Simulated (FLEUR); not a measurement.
**Does EuAg4Sb2 carry moments in FLEUR?**

Aim: find out whether EuAg4Sb2 carries moments when they start parallel, and what they gain.

Calculated with FLEUR MaX-R8.1; PBE with U = 6 eV on Eu f; all-electron FLAPW, Dirac cores, scalar-relativistic bands.

Experimental background.

For EuAg4Sb2, trigonal CaCu4P2-type (flux-grown single crystal, field up to 4 T, 2 K), “Large magnetoresistance and first-order phase transition in antiferromagnetic single-crystalline EuAg4Sb2” (2024, arxiv:2406.18252) gives, by VSM magnetisation: moment (saturation moment per Eu, H parallel c) 6.9 μB [field-polarised saturation moment, not the zero-field ordered moment].

Most raw output is cut from this account.

## (1) The structure

Symmetry: R-3m, No. 166, trigonal system. Conventional cell: a = 4.724 Å, b = 4.724 Å, c = 24.689 Å, α = 90.00°, β = 90.00°, γ = 120.00°. Eu has 6 Sb at 3.32 Å and 8 Ag at 3.50 to 3.69 Å nearest. Ag has 4 Sb at 2.82 to 3.16 Å and 9 Ag at 2.91 to 3.53 Å and 1 Eu at 3.50 Å nearest. Nearest to Ag lie 3 Sb at 2.79 Å and 7 Ag at 2.91 to 3.53 Å and 3 Eu at 3.69 Å. Nearest to Sb lie 7 Ag at 2.79 to 3.16 Å and 3 Eu at 3.32 Å. Farther neighbours are not listed.

As a file:

```
Eu Ag Sb
1.0
     2.36195    1.36367    8.22967
    -2.36195    1.36367    8.22967
     0.00000   -2.72734    8.22967
Eu Ag Sb
1 4 2
Direct
  0.00000 0.00000 0.00000
  0.14196 0.14196 0.14196
  0.85804 0.85804 0.85804
  0.43411 0.43411 0.43411
  0.56589 0.56589 0.56589
  0.25634 0.25634 0.25634
  0.74366 0.74366 0.74366
```

## (2) Run 1 (ferro +)

The parallel start is the test of whether parallel moments hold. The U counters the self-interaction that shrinks the moments of a localised shell.

The file n_mmp_mat seeds the f occupations with whole cubic orbitals by Hund's first rule, so that the U acts from the first pass. inpgen writes inp.xml from crystal.txt; cutoffs, mixing, functional, smearing and local orbitals are then set in the file. The k list default-1 (kpts.xml, not shown) is a Γ-centred 8×8×8 mesh; where the ranks do not divide the number of points, some are split in two of half the weight.

Input file inp.xml:

```
<?xml version="1.0" encoding="UTF-8" standalone="no"?>
<fleurInput fleurInputVersion="0.39">
   <comment>
      EuAg4Sb2
   </comment>
   <calculationSetup>
      <cutoffs Kmax="3.6" Gmax="10.8" GmaxXC="10.8" numbands="0"/>
      <scfLoop itmax="120" minDistance="0.0001" maxIterBroyd="15" imix="Anderson" alpha="0.05" precondParam="0.0" spinf="2.0" sdNocoIR="T"/>
      <coreElectrons ctail="T" frcor="F" kcrel="0" coretail_lmax="0"/>
      <xcFunctional name="pbe" relativisticCorrections="F"/>
      <magnetism jspins="2"/>
      <soc l_soc="F" theta="0.0" phi="0.0" spav="F"/>
      <expertModes spex="0" secvar="F"/>
      <geometryOptimization l_f="F" forcealpha="1.0" forcemix="BFGS" epsdisp="0.00001" epsforce="0.00001"/>
      <ldaU l_linMix="F" mixParam="0.05" spinf="1.0"/>
   </calculationSetup>
   <cell>
      <bzIntegration valenceElectrons="115.0" mode="hist" fermiSmearingEnergy="0.00183747">
         <kPointListSelection listName="default-1"/>
         <xi:include xmlns:xi="http://www.w3.org/2001/XInclude" href="kpts.xml"> </xi:include>
      </bzIntegration>
      <xi:include xmlns:xi="http://www.w3.org/2001/XInclude" href="sym.xml"> </xi:include>
      <bulkLattice scale="1.0">
         <bravaisMatrix>
            <row-1>    4.4634386199800726     2.5769674887631728    15.5518160968127894</row-1>
            <row-2>   -4.4634386199800726     2.5769674887631728    15.5518160968127894</row-2>
            <row-3>    0.0000000000000000    -5.1539349775074479    15.5518160968127894</row-3>
         </bravaisMatrix>
      </bulkLattice>
   </cell>
   <atomSpecies>
      <species name="Europium (7.001" element="Eu" atomicNumber="63">
         <mtSphere radius="2.8" gridPoints="925" logIncrement="0.014"/>
         <atomicCutoffs lmax="10" lnonsphr="8"/>
         <electronConfig flipSpins="F">
            <coreConfig>(1s1/2) (2s1/2) (2p1/2) (2p3/2) (3s1/2) (3p1/2) (3p3/2) (4s1/2) (3d3/2) (3d5/2) (4p1/2) (4p3/2) (4d3/2) (4d5/2)</coreConfig>
            <valenceConfig>(5s1/2) (5p1/2) (5p3/2) (6s1/2) (4f5/2) (4f7/2)</valenceConfig>
            <stateOccupation state="(4f5/2)" spinUp="3.0" spinDown="0.0"/>
            <stateOccupation state="(4f7/2)" spinUp="4.0" spinDown="0.0"/>
         </electronConfig>
         <energyParameters s="6" p="6" d="5" f="4"/>
         <ldaU l="3" U="6.0" J="0.0" l_amf="F"/>
         <lo type="SCLO" l="0" n="5" eDeriv="0"/>
         <lo type="SCLO" l="1" n="5" eDeriv="0"/>
      </species>
      <species name="Silver (Ag)" element="Ag" atomicNumber="47">
         <mtSphere radius="2.57" gridPoints="849" logIncrement="0.015"/>
         <atomicCutoffs lmax="10" lnonsphr="8"/>
         <electronConfig flipSpins="F">
            <coreConfig>(1s1/2) (2s1/2) (2p1/2) (2p3/2) (3s1/2) (3p1/2) (3p3/2) (4s1/2) (3d3/2) (3d5/2)</coreConfig>
            <valenceConfig>(4p1/2) (4p3/2) (5s1/2) (4d3/2) (4d5/2)</valenceConfig>
            <stateOccupation state="(5s1/2)" spinUp="0.500000" spinDown="0.500000"/>
         </electronConfig>
         <energyParameters s="5" p="5" d="4" f="4"/>
         <lo type="SCLO" l="1" n="4" eDeriv="0"/>
      </species>
      <species name="Antimony (Sb)" element="Sb" atomicNumber="51">
         <mtSphere radius="2.57" gridPoints="849" logIncrement="0.015"/>
         <atomicCutoffs lmax="10" lnonsphr="8"/>
         <electronConfig flipSpins="F">
            <coreConfig>(1s1/2) (2s1/2) (2p1/2) (2p3/2) (3s1/2) (3p1/2) (3p3/2) (4s1/2) (3d3/2) (3d5/2) (4p1/2) (4p3/2)</coreConfig>
            <valenceConfig>(5s1/2) (4d3/2) (4d5/2) (5p1/2) (5p3/2)</valenceConfig>
            <stateOccupation state="(5p1/2)" spinUp="0.500000" spinDown="0.500000"/>
            <stateOccupation state="(5p3/2)" spinUp="1.000000" spinDown="1.000000"/>
         </electronConfig>
         <energyParameters s="5" p="5" d="5" f="4"/>
         <lo type="SCLO" l="2" n="4" eDeriv="0"/>
      </species>
   </atomSpecies>
   <atomGroups>
      <atomGroup species="Europium (7.001">
         <relPos label="                   1">.0000000000 .0000000000 .0000000000</relPos>
         <force calculate="T" relaxXYZ="TTT"/>
      </atomGroup>
      <atomGroup species="Silver (Ag)">
         <relPos label="                   2">.1419600000 .1419600000 .1419600000</relPos>
         <relPos label="                   3">-.1419600000 -.1419600000 -.1419600000</relPos>
         <force calculate="T" relaxXYZ="TTT"/>
      </atomGroup>
      <atomGroup species="Silver (Ag)">
         <relPos label="                   4">.4341100000 .4341100000 .4341100000</relPos>
         <relPos label="                   5">-.4341100000 -.4341100000 -.4341100000</relPos>
         <force calculate="T" relaxXYZ="TTT"/>
      </atomGroup>
      <atomGroup species="Antimony (Sb)">
         <relPos label="                   6">.2563400000 .2563400000 .2563400000</relPos>
         <relPos label="                   7">-.2563400000 -.2563400000 -.2563400000</relPos>
         <force calculate="T" relaxXYZ="TTT"/>
      </atomGroup>
   </atomGroups>
   <output dos="F" band="F" slice="F">
      <bandDOS minEnergy="-.5*Htr" maxEnergy="0.5*Htr" sigma="0.015" storeEVData="T"/>
      <plotting iplot="0" polar="F">
         <plot TwoD="T" vec1="  1.0  0.0  0.0" vec2="  0.0  1.0  0.0" vec3="  0.0  0.0  1.0" zero="  0.0  0.0  0.0" file="plot"/>
      </plotting>
      <moessbauerParams electricFieldGradient="F" isomerShift="F" coreHyperfine="F" valenceHyperfine="F"/>
   </output>
</fleurInput>
```

Input file crystal.txt:

```
EuAg4Sb2
&input film=F cartesian=F /
2.36194999999  1.36367246831  8.22966666670
-2.36194999999  1.36367246831  8.22966666670
0.00000000000  -2.72734493661  8.22966666670
1.8897261246
1.0 1.0 1.0

7
63 0.00000000000  0.00000000000  0.00000000000 : 7.001
47 0.14196000000  0.14196000000  0.14196000000
47 0.85804000000  0.85804000000  0.85804000000
47 0.43411000000  0.43411000000  0.43411000000
47 0.56589000000  0.56589000000  0.56589000000
51 0.25634000000  0.25634000000  0.25634000000
51 0.74366000000  0.74366000000  0.74366000000

&kpt div1=8 div2=8 div3=8 gamma=T /
```

Launch:

```console
OMP_NUM_THREADS=1 inpgen -f crystal.txt > inpgen.log  # inp.xml is then edited as shown
OMP_NUM_THREADS=1 mpirun -n 4 fleur_MPI > fleur.log
```

Elapsed: 8.3 min, on 4 MPI ranks of Arm Neoverse V1, shared host; peak memory 0.59 GiB.

Spin moment in the muffin-tin sphere by atom:

| atom | spin moment in the muffin-tin sphere (μB) |
| --- | --- |
| Eu1 | 6.97 |
| Ag2 | 0.00 |
| Ag3 | 0.00 |
| Ag4 | -0.01 |
| Ag5 | -0.01 |
| Sb6 | -0.02 |
| Sb7 | -0.02 |

Read from the output:

```yaml
free_energy: -1226935.9539 eV
program_s_band_gap_on_this_mesh_in_a_metal_only_a_level_spacing: 0.04079 eV
magnetization: 7.059 μB
final_state: ferromagnetic
```

After 21 cycles the largest moment stands at 6.97 μB.

## (3) Order 2, typed as no spin polarisation

A spinless run shows what the cell costs with no moments; under a U that can hold a penalty on part-filled orbitals beside the lost exchange.

Edit inp.xml of step 2 so:

```diff
@@ -10,3 +10,3 @@
       <xcFunctional name="pbe" relativisticCorrections="F"/>
-      <magnetism jspins="2"/>
+      <magnetism jspins="1"/>
       <soc l_soc="F" theta="0.0" phi="0.0" spav="F"/>
@@ -31,3 +31,3 @@
    <atomSpecies>
-      <species name="Europium (7.001" element="Eu" atomicNumber="63">
+      <species name="Europium (Eu)" element="Eu" atomicNumber="63">
          <mtSphere radius="2.8" gridPoints="925" logIncrement="0.014"/>
@@ -37,4 +37,4 @@
             <valenceConfig>(5s1/2) (5p1/2) (5p3/2) (6s1/2) (4f5/2) (4f7/2)</valenceConfig>
-            <stateOccupation state="(4f5/2)" spinUp="3.0" spinDown="0.0"/>
-            <stateOccupation state="(4f7/2)" spinUp="4.0" spinDown="0.0"/>
+            <stateOccupation state="(4f5/2)" spinUp="1.500000" spinDown="1.500000"/>
+            <stateOccupation state="(4f7/2)" spinUp="2.000000" spinDown="2.000000"/>
          </electronConfig>
@@ -70,3 +70,3 @@
    <atomGroups>
-      <atomGroup species="Europium (7.001">
+      <atomGroup species="Europium (Eu)">
          <relPos label="                   1">.0000000000 .0000000000 .0000000000</relPos>
```

Edit crystal.txt of step 2 so:

```diff
@@ -9,3 +9,3 @@
 7
-63 0.00000000000  0.00000000000  0.00000000000 : 7.001
+63 0.00000000000  0.00000000000  0.00000000000
 47 0.14196000000  0.14196000000  0.14196000000
```

It took 19 min on 4 MPI ranks; peak memory 0.44 GiB; 78 min of CPU time.

This step gave:

```yaml
free_energy: -1226927.6308 eV
program_s_band_gap_on_this_mesh_in_a_metal_only_a_level_spacing: 3.71e-4 eV
final_state: non-magnetic (no spin polarisation)
```

It lies 8323 meV a seeded atom over the first start.

## (4) The states side by side

Free energies are divided by the number of seeded atoms.

Orders:

| start | final state | typed order kept | energy over the lowest (meV a seeded atom) | largest sphere moment (μB) | net moment (μB a primitive cell) | mesh matched | CPU time (s) |
| --- | --- | --- | --- | --- | --- | --- | --- |
| ferro + | ferromagnetic | yes | 0 | 6.965 | 7.059 | yes | 1981 |
| no spin polarisation | non-magnetic | - | 8323 | 0 | 0 | yes | 4671 |

## (5) Outcome

```yaml
lower_run: with moments
largest_site_spin_moment: 6.97 μB
spinless_run_over_the_lowest_under_a_u_no_clean_measure_of_the_moments: 8323 meV a seeded atom
```

In words: The crystal holds moments, up to 6.97 μB, and the spinless run lies 8323 meV a seeded atom higher. Under a U a spinless run can be left with part-filled orbitals, which the U penalises, or fall into a low-spin state, so its energy is no clean measure of what the moments gain. No antiferromagnetic order was tried, so the session says nothing on how the moments order. A measured saturation moment is set beside the net spin moment of the cell, divided by the number of magnetic atoms; the orbital part is not in it. The f shell is half filled, so the spin-only picture is fair.

Comparison with the measured values:

```
        quantity  measured  PBE with U = 6 eV on Eu f
moment (Eu) (μB)       6.9              7.06 (+2.3 %)
```

Measured values from arxiv:2406.18252 (2024).

Verdict: The moment is off by +2.3 %. No cell relaxation is part of this session.

[Logs and program files are shortened in this print: banners, set-up blocks, solver, clock and traceback lines can be left out without a mark of their own.]

[Logs are printed without paths, hosts, clocks, repeated set-up lines and the standing remarks that a program may print on its own settings, such as how far it seeks lower states.]

[Hosts, paths, dates, database ids (printed as entryN), source tags and the programs' standing remarks are cut or masked in the printed files.]

[Where a cell is said to come from a database of computed structures, the database is the Materials Project.]
